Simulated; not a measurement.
# Li2HN (R3m): a soft mode frozen in

Aim: this structure of Li2HN (R3m) is to be tested for unstable modes, and one is followed downhill.

Main program and level: unnamed code; DFT LDA, scalar-relativistic, plane waves, PAW; PAW set soft_1.

### Step 1. Starting point

It takes space group R3m (No. 160, trigonal). The conventional cell has a = 3.498 Å, b = 3.498 Å, c = 8.786 Å, α = 90.00°, β = 90.00°, γ = 120.00°. Li has 1 H at 1.70 Å and 3 N at 2.03 Å nearest. Li has 4 N at 2.00 to 2.22 Å and 3 H at 2.02 Å nearest. Nearest to H lie 1 N at 1.03 Å and 4 Li at 1.70 to 2.02 Å. Nearest to N lie 1 H at 1.03 Å and 7 Li at 2.00 to 2.22 Å. Farther neighbours and most contacts between anions are not listed.

### Step 2. Phonons on a q mesh

The cell comes from relaxations at this level that are not shown. Stability and thermal properties need the whole zone. Linear response on a 3×3×3 q mesh gives force constants as far as a supercell of that size would, and the tensors from the zone-centre run are typed in so that the long-range dipole term is interpolated apart.

Contents of input.yaml:

```yaml
crystal:
  lattice:
    - [1.7489187373, 1.0097387038, 2.928737337]
    - [-1.7489187373, 1.0097387038, 2.928737337]
    - [0.0, -2.0194774076, 2.928737337]
  atoms:
    - { symbol: Li, position: [0.2836657186, 0.2836657186, 0.2836657186] }
    - { symbol: Li, position: [0.7455720293, 0.7455720293, 0.7455720293] }
    - { symbol: H, position: [0.0904238039, 0.0904238039, 0.0904238039] }
    - { symbol: "N", position: [0.9733374482, 0.9733374482, 0.9733374482] }
kpoints:
  mp_grid: { grid: [9, 9, 9] }
hamiltonian:
  xc: lda
  pseudopotentials: { kind: paw, paw: { folder: soft_1 }, xc_functional: pbe }
scf:
  occupations: { method: fixed }
output:
  eigenvalues: true
phonons:
  method: dfpt
  qmesh: [3, 3, 3]
  temperatures: { t_max: 1000, t_step: 50 }
  qpath:
    path:
      - [[0.0, 0.0, 0.0], [-0.5, -0.5, -0.5], [-0.5, -0.24591058, -0.75408942]]
      - [[-0.24591058, 0.24591058, -0.5], [0.0, 0.0, -0.5], [0.0, 0.0, 0.0], [0.0, 0.37295529, -0.37295529]]
      - [[-0.37295529, 0.0, -0.62704471], [-0.5, 0.0, -0.5], [0.0, 0.0, 0.0]]
    npoints: 10
  non_analytic_term:
    high_frequency_dielectric_tensor: [[3.5187, 0.0, 0.0], [0.0, 3.5187, 0.0], [0.0, 0.0, 3.8385]]
    born_effective_charges:
      - { species: Li, tensor: [[0.7507, 0.0, 0.0], [0.0, 0.7507, 0.0], [0.0, 0.0, 1.0412]] }
      - { species: Li, tensor: [[0.8714, 0.0, 0.0], [0.0, 0.8714, 0.0], [0.0, 0.0, 1.0262]] }
      - { species: H, tensor: [[0.2517, 0.0, 0.0], [0.0, 0.2517, 0.0], [0.0, 0.0, -0.3418]] }
      - { species: "N", tensor: [[-1.8737, 0.0, 0.0], [0.0, -1.8737, 0.0], [0.0, 0.0, -1.7256]] }
    source: "zone-centre run at this cell"
```

Started as:

```
$ dft run input.yaml --threads 4 --pin off --max-ram 10240MiB --backend cpu --events-out ev --progress --plain --runs-dir out
```

Numbers of over 12 decimals in the logs are rounded to 6 here.

Log:

```text
Warning: phonons: the dynamical matrix that this run interpolates holds no multipole term above the dipole-dipole one, and a site of this crystal is no centre of inversion, so its interpolated transverse optical and acoustic branches and sound speeds can stay off near Gamma, and the density of states and the thermodynamics with them. What a run solves at a wave vector of phonons.qpoints, Gamma apart, where the deck admits one, is free of this, and under fd what a larger phonons.supercell samples
Engine: dft, x86_64-unknown-linux-gnu
Pseudopotentials: kind: paw
Pseudopotential: Li, paw, valence charge 3, recommended cutoff 420 eV (normal), soft_1/Li.paw
Pseudopotential: H, paw, valence charge 1, recommended cutoff 420 eV (normal), soft_1/H.paw
Pseudopotential: N, paw, valence charge 5, recommended cutoff 420 eV (normal), soft_1/N.paw
Functional definition: SPW92
  exchange = slater_x
  correlation = pw_c
Crystal: 4 atoms, lattice volume = 31.032 Å³
Basis set: ecut = 420 eV, 609 PW (Γ), exchange–correlation on 48×48×48 points (8 copies of the dense FFT grid, shifted against one another)
Bands: 10, of which v1, the nominal top of the filled ones, is band 6 counted from 1 (5 counted from 0)
Symmetry: 6 space group operations
k-points: 85 of 729 (time reversal used)
Non-local potential: Li, projectors of the file, l = 0: 3, l = 1: 2, l = 2: 1
Non-local potential: H, projectors of the file, l = 0: 2, l = 1: 1
Non-local potential: N, projectors of the file, l = 0: 2, l = 1: 2, l = 2: 1
PAW form: soft (Blöchl's): semilocal exchange-correlation on the pseudo side does not see the compensation charge
PAW frozen core: N, regenerated for the run's functional, and the local potential with it (the file was generated under x = pbe(κ = 0.804, μ = 0.219515), c = pbe(β = 0.066725))
PAW one-centre angular grid: Li, 110 points (default); XC on 64 Gauss nodes
PAW one-centre angular grid: H, 110 points (default); XC on 64 Gauss nodes
PAW one-centre angular grid: N, 110 points (default); XC on 64 Gauss nodes
Initial density: superposition of atomic densities (chi_scale 0.1, normalization cell, long waves kept (reshape's long-wave potential 0.00 eV rms))
Initial wavefunctions: pseudopotential atomic-orbital guess
Functional: x = slater, c = lda
SCF iter   1: F=—  HF=-795.333308 eV  |F-HF|=—  |Δ(HF+E_count)|=         —  Δρ=7.27e-2  dr2=2.09e0  ethr=3.10e-3  ⟨swp⟩=3.8  Hψ=4101  notcnv=0  defer=167
preconditioner: auto → none  [insulator: Δε(μ)=4.028 eV  Ē_g=13.897 eV  n_scr=8 (ndim 8)  ℏωp=18.9 eV  f_vac=0.000  ε∞_Penn≈2.8]
SCF iter   2: F=—  HF=-794.964283 eV  |F-HF|=—  |Δ(HF+E_count)|=   3.69e-1  Δρ=5.69e-2  dr2=7.13e-1  ethr=3.10e-3  ⟨swp⟩=2.0  Hψ=2154  notcnv=0  defer=56
SCF iter   3: F=—  HF=-794.800850 eV  |F-HF|=—  |Δ(HF+E_count)|=   1.63e-1  Δρ=1.80e-2  dr2=7.44e-2  ethr=3.10e-3  ⟨swp⟩=2.0  Hψ=1374  notcnv=0  defer=154
SCF iter   4: F=—  HF=-794.788082 eV  |F-HF|=—  |Δ(HF+E_count)|=   1.28e-2  Δρ=2.49e-3  dr2=1.56e-3  ethr=6.20e-4  ⟨swp⟩=1.9  Hψ=1043  notcnv=0  defer=145
SCF iter   5: F=—  HF=-794.788032 eV  |F-HF|=—  |Δ(HF+E_count)|=   4.95e-5  Δρ=2.64e-4  dr2=1.11e-5  ethr=1.30e-5  ⟨swp⟩=2.8  Hψ=1314  notcnv=0  defer=170
SCF iter   6: F=—  HF=-794.788037 eV  |F-HF|=—  |Δ(HF+E_count)|=   4.94e-6  Δρ=3.58e-5  dr2=2.73e-7  ethr=9.26e-8  ⟨swp⟩=2.0  Hψ=1039  notcnv=0  defer=8
SCF iter   7: F=—  HF=-794.788038 eV  |F-HF|=—  |Δ(HF+E_count)|=   1.43e-7  Δρ=3.96e-6  dr2=2.23e-9  ethr=2.28e-9  ⟨swp⟩=2.2  Hψ=1072  notcnv=0
SCF iter   8: F=—  HF=-794.788038 eV  |F-HF|=—  |Δ(HF+E_count)|=  4.87e-10  Δρ=7.26e-7  dr2=1.19e-10  ethr=1.86e-11  ⟨swp⟩=2.1  Hψ=1203  notcnv=0
SCF iter   9: F=-794.788038 eV  HF=-794.788038 eV  |F-HF|=9.09e-13  |Δ(HF+E_count)|=  7.28e-12  Δρ=1.04e-7  dr2=1.98e-12  ethr=1.00e-12  ⟨swp⟩=6.1  Hψ=3882  notcnv=0
SCF 1 converged in 9 iterations: F = -794.788038 eV  dr2 = 1.98e-12
  greatest PAW one-centre occupation: 1.000 electrons in one spin orbital (limit 2), on the Li atom at site 0 (counted from 0), in its partial waves of l = 0
NSCF: frozen V_eff on 85 k-points
NSCF: frozen V_eff on 205 k-points
DFPT response loops at q = (0, 0, 0) (fractional): preconditioner auto → none (the input reference at scf.mixing.eps_inf says where Resta's filter doesn't serve); β = 0.50; Broyden in place of MSR1
NSCF: frozen V_eff on 810 k-points
DFPT response loops at q = (0, 0, 0.333333) (fractional): mixed as the last ones told, above
NSCF: frozen V_eff on 1458 k-points
DFPT response loops at q = (0, 0.333333, 0.333333) (fractional): mixed as the last ones told, above
NSCF: frozen V_eff on 1458 k-points
DFPT response loops at q = (0, 0.333333, -0.333333) (fractional): mixed as the last ones told, above
NSCF: frozen V_eff on 810 k-points
DFPT response loops at q = (0.333333, 0.333333, 0.333333) (fractional): mixed as the last ones told, above
NSCF: frozen V_eff on 810 k-points
DFPT response loops at q = (0.333333, 0.333333, -0.333333) (fractional): mixed as the last ones told, above
SCF converged after 9 iterations
Free energy (F): -794.788038 eV
Harris-Foulkes:  -794.788038 eV  (|F-HF|=9.09e-13)
Internal energy: -794.788038 eV  (E = F + TS)
E sigma→0 (E₀):  -794.788038 eV
Fermi energy:    3.066248 eV
--- Per-component energies (eV) ---
  E_band       = -178.447004
  E_kinetic    = 177.462518
  E_local      = -477.360815  (includes V_loc(G=0)·N_el)
  E_nonlocal   = -1.194016
  E_hartree    = 144.287644
  E_xc         = -86.593821
  E_vxc        = -111.151600  (∫ρ·V_xc dr)
  E_paw        = -162.625741  (= ΣΔE_a)
  E_vpaw       = -54.778719  (= ΣTr[D̂ρ^β])
  E_aug_tail   = 0.000324  (compensation charges beyond the density's cutoff)
  E_ewald      = -388.844174
  E_core_change = 0.080044  (= ΣΔE_core)
  E_smearing   = -0.000000  (= −TS)
  E_closure    = 0.000000  (closes the sum)
  Σ components = -794.788038   (vs F -794.788038, Δ=0.00e0)
--- Band table (eV; the first three rows and the last of 85) ---
  k-point 0: bands = ["-40.4500", "-39.9558", "-11.0744", "-0.1737", "3.0662", "3.0662", "5.9593", "10.0921", "11.6347", "11.6347"]
  k-point 1: bands = ["-40.4465", "-39.9579", "-11.0406", "-0.2744", "2.6156", "2.9855", "6.3031", "10.1062", "11.8328", "11.8987"]
  k-point 2: bands = ["-40.4375", "-39.9632", "-10.9517", "-0.5573", "1.7822", "2.7959", "6.9592", "10.2345", "12.0956", "12.1269"]
  k-point 84: bands = ["-40.4267", "-39.9681", "-10.5453", "-3.0209", "2.3396", "2.4686", "8.9229", "11.0530", "12.0233", "12.0258"]
--- Phonons (Γ-DFPT): 8 representative perturbations + reference (Σ response iterations 25) ---
  ASR residual: 8.651e-5 → 0.000e0 eV/Å²; symmetrization residual: 2.819e-7 eV/Å²
  ASR residual per site (eV/Å²): 1.06e-5 4.99e-6 1.35e-5 8.65e-5
  Γ frequencies (cm⁻¹): -363.59 -363.59 0.00 0.00 0.00 371.64 440.06 440.06 478.58 551.82 551.82 3448.55
--- Phonons (arbitrary-q DFPT): 6 irreducible q on the 3×3×3 mesh ---
  q = [0.0000, 0.0000, 0.0000] (star 1, of the zone-centre solve; hermiticity 1.36e-8, symmetrization 3.67e-14): -363.59 -363.59 -0.00 -0.00 0.00 371.64 440.06 440.06 478.58 551.82 551.82 3448.55
  q = [0.0000, 0.0000, 0.3333] (star 6, 12 solved perturbations on 405 of 729 k-point pairs; hermiticity 1.86e-8, symmetrization 4.78e-15): -380.09 -368.59 195.94 247.89 304.37 355.61 443.20 467.48 535.95 548.73 599.43 3451.85
  q = [0.0000, 0.3333, 0.3333] (star 6, 8 solved perturbations in 4536 linear systems a pass and spin channel, the states on 729 of 729 k-point pairs; hermiticity 1.57e-8, symmetrization 2.33e-12): -473.85 -295.23 173.04 199.67 309.67 373.82 384.94 420.90 514.77 591.26 688.44 3455.29
  q = [0.0000, 0.3333, -0.3333] (star 6, 8 solved perturbations in 4392 linear systems a pass and spin channel, the states on 729 of 729 k-point pairs; hermiticity 1.39e-8, symmetrization 7.67e-13): -467.98 -289.83 213.27 267.33 347.10 371.05 394.60 421.87 513.35 574.31 660.89 3454.91
  q = [0.3333, 0.3333, 0.3333] (star 2, 8 solved perturbations in 2280 linear systems a pass and spin channel, the states on 405 of 729 k-point pairs; hermiticity 9.50e-9, symmetrization 2.08e-12): -443.68 -443.68 144.03 144.03 316.51 408.79 432.97 432.97 530.02 530.02 581.01 3458.99
  q = [0.3333, 0.3333, -0.3333] (star 6, 12 solved perturbations on 405 of 729 k-point pairs; hermiticity 1.19e-8, symmetrization 4.77e-15): -459.41 -400.05 229.23 246.29 322.62 372.15 386.13 420.52 550.21 576.96 613.19 3458.13
  sum rule: each row above includes the acoustic sum rule's correction from the zone centre's row sums; it moved no ω² by more than (1.91 cm⁻¹)²
  mesh force constants: q→R imaginary residual 6.41e-16; ASR residual 8.651e-5 → 0.000e0 eV/Å²; symmetrization residual 7.105e-15 eV/Å²
  interpolated dispersion: 74 rows × 12 modes
  density of states and harmonic sums: on the 21×21×21 q-mesh, interpolated from the force constants of a 3×3×3 supercell (with the dipole–dipole term of supplied tensors)
  largest difference from the sums on the solved wave vectors: F 1.78e-2 eV, S 2.75e-5 and C_V 9.43e-6 eV/K
  zero-point energy: 0.442331 eV/cell   skipped modes (ω ≤ 0): 1785, of them read as no rigid motion or as one in doubt: 1782 (2.000e0 modes/cell left out, lowest -503.41 cm⁻¹)   left out of the sums: 1.67e-1 of the cell's modes: C_V's classical limit lies that fraction below 3 k_B per atom; for a crystal, a wire or a layer, F and S can be off by more, and a phonons.interpolated_qmesh denser along its periods is the remedy for the sampling
```

Run time: 85 s. Hardware: 4 threads of Intel Xeon Platinum 8375C at 2.90GHz (Ice Lake), shared host; peak memory 1 GiB.

This step gave:

```
gap on the k-mesh                                       : 2.893 eV
volume per atom                                         : 7.758 Å³
sum-rule residual before enforcement                    : 8.65e-5 eV/Å²
lowest frequency on the path                            : -503.8 cm⁻¹
point group                                             : 3m
highest frequency on the path or at a solved wavevector : 3461 cm⁻¹
highest optical mode at the zone centre (no LO-TO term) : 3449 cm⁻¹
lowest optical zone-centre mode                         : -363.6 cm⁻¹
lowest mode on the q mesh (acoustic modes at Γ apart)   : -473.9 cm⁻¹
```

Frequencies (cm⁻¹) solved at each irreducible wavevector; negative means imaginary. Frequencies by wavevector, by row:

| q in reciprocal lattice units | star | mode 1 | mode 2 | mode 3 | mode 4 | mode 10 | mode 11 | mode 12 |
| --- | --- | --- | --- | --- | --- | --- | --- | --- |
| 0 0 0 | 1 | -363.6 | -363.6 | 0 | 0 | 551.8 | 551.8 | 3449 |
| 0 0 0.3333 | 6 | -380.1 | -368.6 | 195.9 | 247.9 | 548.7 | 599.4 | 3452 |
| 0 0.3333 0.3333 | 6 | -473.9 | -295.2 | 173 | 199.7 | 591.3 | 688.4 | 3455 |
| 0 0.3333 -0.3333 | 6 | -468 | -289.8 | 213.3 | 267.3 | 574.3 | 660.9 | 3455 |
| 0.3333 0.3333 0.3333 | 2 | -443.7 | -443.7 | 144 | 144 | 530 | 581 | 3459 |
| 0.3333 0.3333 -0.3333 | 6 | -459.4 | -400.1 | 229.2 | 246.3 | 577 | 613.2 | 3458 |

Interpolated from a 3×3×3 q mesh, with the LO-TO term (at Γ the limit along the path; where Γ stands inside the path, tables give the limit on arrival). The phonon branches at the labelled points (cm⁻¹):

```csv
point,branch 1,branch 2,branch 3,branch 4,branch 9,branch 10,branch 11,branch 12
Γ,-364,-364,0,0,552,552,658,3452
halfway,-425,-425,127,127,536,536,608,3457
T,-458,-458,156,156,528,528,544,3461
halfway,-470,-426,193,247,527,582,589,3460
H2,-483,-326,190,259,511,609,642,3457
jump to H0,-483,-326,190,259,511,609,642,3457
halfway,-452,-310,222,264,510,583,632,3454
L,-396,-388,220,288,533,549,577,3453
halfway,-373,-343,169,204,537,550,612,3451
Γ,-364,-280,0,0,535,552,622,3449
halfway,-390,-314,153,244,539,588,595,3451
S0,-485,-282,216,249,514,581,681,3456
jump to S2,-485,-282,216,249,514,581,681,3456
halfway,-500,-279,204,236,519,590,708,3457
F,-504,-281,206,220,521,593,718,3457
halfway,-441,-304,136,159,517,586,660,3453
Γ,-364,-307,0,0,542,552,631,3450
```

Symmetry leaves 6 wavevectors to solve. The lowest mode among them, the acoustic zeros apart, lies at q = (0, 0.333, 0.333) and is imaginary, 473.9i cm⁻¹, so the energy falls along it. Between them the interpolated path dips to 504i cm⁻¹.

### Step 3. The mode frozen in, largest atomic shift 0 Å

The mode followed lies at q = (0, 0.333, -0.333) with frequency 468.0i cm⁻¹, one of the unstable modes though not the softest. At small amplitude the distorted cell has space group no. 8 by a symmetry search on the positions. The undistorted cell that holds it gives the zero of energy on the same k mesh.

System of this step: Li2HN. Symmetry: R3m, No. 160, trigonal system. The conventional cell has a = 3.498 Å, b = 3.498 Å, c = 8.786 Å, α = 90.00°, β = 90.00°, γ = 120.00°. Nearest to Li lie 1 H at 1.70 Å and 3 N at 2.03 Å. Nearest to Li lie 4 N at 2.00 to 2.22 Å and 3 H at 2.02 Å. Nearest to H lie 1 N at 1.03 Å and 4 Li at 1.70 to 2.02 Å. Nearest to N lie 1 H at 1.03 Å and 7 Li at 2.00 to 2.22 Å. Farther neighbours and most contacts between anions are not listed.

Contents of input.yaml:

```yaml
crystal:
  lattice:
    - [-1.7489187373, -1.0097387038, -2.928737337]
    - [-3.4978374746, -2.0194774076, 2.928737337]
    - [-5.246756212, 3.0292161113, 0.0]
  atoms:
    - { symbol: Li, position: [0.0993352294, 0.9503323853, 0.6666666667] }
    - { symbol: Li, position: [0.766001896, 0.616999052, 0.3333333333] }
    - { symbol: Li, position: [0.4326685627, 0.2836657186, 0.0] }
    - { symbol: Li, position: [0.175522608, 0.412238696, 0.6666666667] }
    - { symbol: Li, position: [0.8421892747, 0.0789053626, 0.3333333333] }
    - { symbol: Li, position: [0.5088559414, 0.7455720293, 0.0] }
    - { symbol: H, position: [0.485819059, 0.7570904705, 0.6666666667] }
    - { symbol: H, position: [0.1524857256, 0.4237571372, 0.3333333333] }
    - { symbol: H, position: [0.8191523923, 0.0904238039, 1.0] }
    - { symbol: "N", position: [0.7199917703, 0.6400041149, 0.6666666667] }
    - { symbol: "N", position: [0.3866584369, 0.3066707815, 0.3333333333] }
    - { symbol: "N", position: [0.0533251036, 0.9733374482, 0.0] }
kpoints:
  mp_grid: { grid: [6, 6, 6] }
hamiltonian:
  xc: lda
  pseudopotentials: { kind: paw, paw: { folder: soft_1 }, xc_functional: pbe }
scf:
  occupations: { method: gaussian, width: 0.02 }
output:
  forces: true
  stress: true
  eigenvalues: true
```

Log:

```text
[...]
Crystal: 12 atoms, lattice volume = 93.096 Å³
Basis set: ecut = 420 eV, 1821 PW (Γ)
Bands: 30, of which v1, the nominal top of the filled ones, is band 18 counted from 1 (17 counted from 0)
Symmetry: 6 space group operations
[...]
k-points: 68 of 216 (time reversal used)
[...]
k-point 0: bands = [... 14 lower, 1.7637, 1.7637, 3.0662, 3.0662, 5.9592, 7.5680, 7.5680, 10.0921, ... 4 higher]
  k-point 1: bands = [... 14 lower, 1.6314, 1.9495, 2.7465, 2.9758, 6.2000, 6.8294, 8.1885, 9.4406, ... 4 higher]
  k-point 2: bands = [... 14 lower, 1.5382, 2.0590, 2.1856, 2.7458, 6.1741, 6.7323, 8.0659, 9.3868, ... 4 higher]
  k-point 67: bands = [... 14 lower, 1.5981, 1.8389, 1.8389, 2.4720, 8.0237, 8.1007, 8.1007, 10.4350, ... 4 higher]
[key lines of the parts left out:]
SCF converged after 7 iterations
Free energy (F): -2384.364032 eV
Fermi energy:    4.478665 eV
P = ⅓ Tr σ = 0.0003 GPa (0.003 kbar)
```

Wall time 2.7 s (4 threads); peak memory 0.64 GiB; 10 s of CPU time.

A gap read on the k-mesh alone can miss the band edges.

Numbers from this step:

```
pressure                         : 2.66e-4 GPa
gap on the k-mesh                : 2.825 eV
energy from the undistorted cell : 0 meV/atom
```

At this level the gap is 2.82 eV on the k-mesh of the self-consistent run, which can miss the band edges.

### Step 4. The mode frozen in, largest atomic shift 0.22 Å

The atoms are moved along the unstable eigenvector, the largest shift by 0.22 Å, with the cell fixed.

Contents of input.yaml:

```yaml
crystal:
  lattice:
    - [-1.7489187373, -1.0097387038, -2.928737337]
    - [-3.4978374746, -2.0194774076, 2.928737337]
    - [-5.246756212, 3.0292161113, 0.0]
  atoms:
    - { symbol: Li, position: [0.1014171233, 0.9508855937, 0.6630294809] }
    - { symbol: Li, position: [0.7654753122, 0.6195298845, 0.3333332813] }
    - { symbol: Li, position: [0.4311132335, 0.2805817696, 0.0036372378] }
    - { symbol: Li, position: [0.1815236183, 0.4169683983, 0.6621959821] }
    - { symbol: Li, position: [0.8346578592, 0.0739166007, 0.3333332694] }
    - { symbol: Li, position: [0.5103860734, 0.745830908, 0.0044707486] }
    - { symbol: H, position: [0.473770359, 0.7434535092, 0.7077050794] }
    - { symbol: H, position: [0.1355441682, 0.4099921496, 0.3333339204] }
    - { symbol: H, position: [0.8481422126, 0.1178252581, 0.958962489] }
    - { symbol: "N", position: [0.7212019965, 0.6396466293, 0.6649124217] }
    - { symbol: "N", position: [0.3859922322, 0.3091400469, 0.3333333082] }
    - { symbol: "N", position: [0.052781058, 0.971225758, 0.0017542701] }
kpoints:
  mp_grid: { grid: [6, 6, 6] }
hamiltonian:
  xc: lda
  pseudopotentials: { kind: paw, paw: { folder: soft_1 }, xc_functional: pbe }
scf:
  occupations: { method: gaussian, width: 0.02 }
output:
  forces: true
  stress: true
  eigenvalues: true
```

Log:

```text
[...]
k-point 0: bands = [... 14 lower, 1.7705, 1.7971, 3.0380, 3.0629, 5.9108, 7.5549, 7.5551, 10.0873, ... 4 higher]
  k-point 1: bands = [... 14 lower, 1.6593, 1.9594, 2.7283, 2.9734, 6.1414, 6.8297, 8.1649, 9.4097, ... 4 higher]
  k-point 2: bands = [... 14 lower, 1.5796, 2.0272, 2.2201, 2.7487, 6.1336, 6.7142, 8.0353, 9.3636, ... 4 higher]
  k-point 67: bands = [... 14 lower, 1.6654, 1.8202, 1.8655, 2.4276, 7.9034, 8.1240, 8.1777, 10.4247, ... 4 higher]
[key lines of the parts left out:]
SCF converged after 7 iterations
Free energy (F): -2384.387169 eV
Fermi energy:    4.454531 eV
P = ⅓ Tr σ = -1.0853 GPa (-10.853 kbar)
```

Wall time 2.7 s (4 threads); peak memory 0.64 GiB.

This step gave:

```
pressure                         : -1.085 GPa
gap on the k-mesh                : 2.783 eV
energy from the undistorted cell : -1.928 meV/atom
```

The energy, extrapolated to zero smearing, is -1.93 meV/atom against the undistorted cell.

The run ends at a pressure of -1.09 GPa, with forces up to 0.85 eV/Å.

[end of part 1 of 3]

[Logs are printed without paths, hosts, clocks, repeated set-up lines and the standing remarks that a program may print on its own settings, such as how far it seeks lower states.]

[Hosts, paths, dates, database ids (printed as entryN), source tags and the programs' standing remarks are cut or masked in the printed files.]
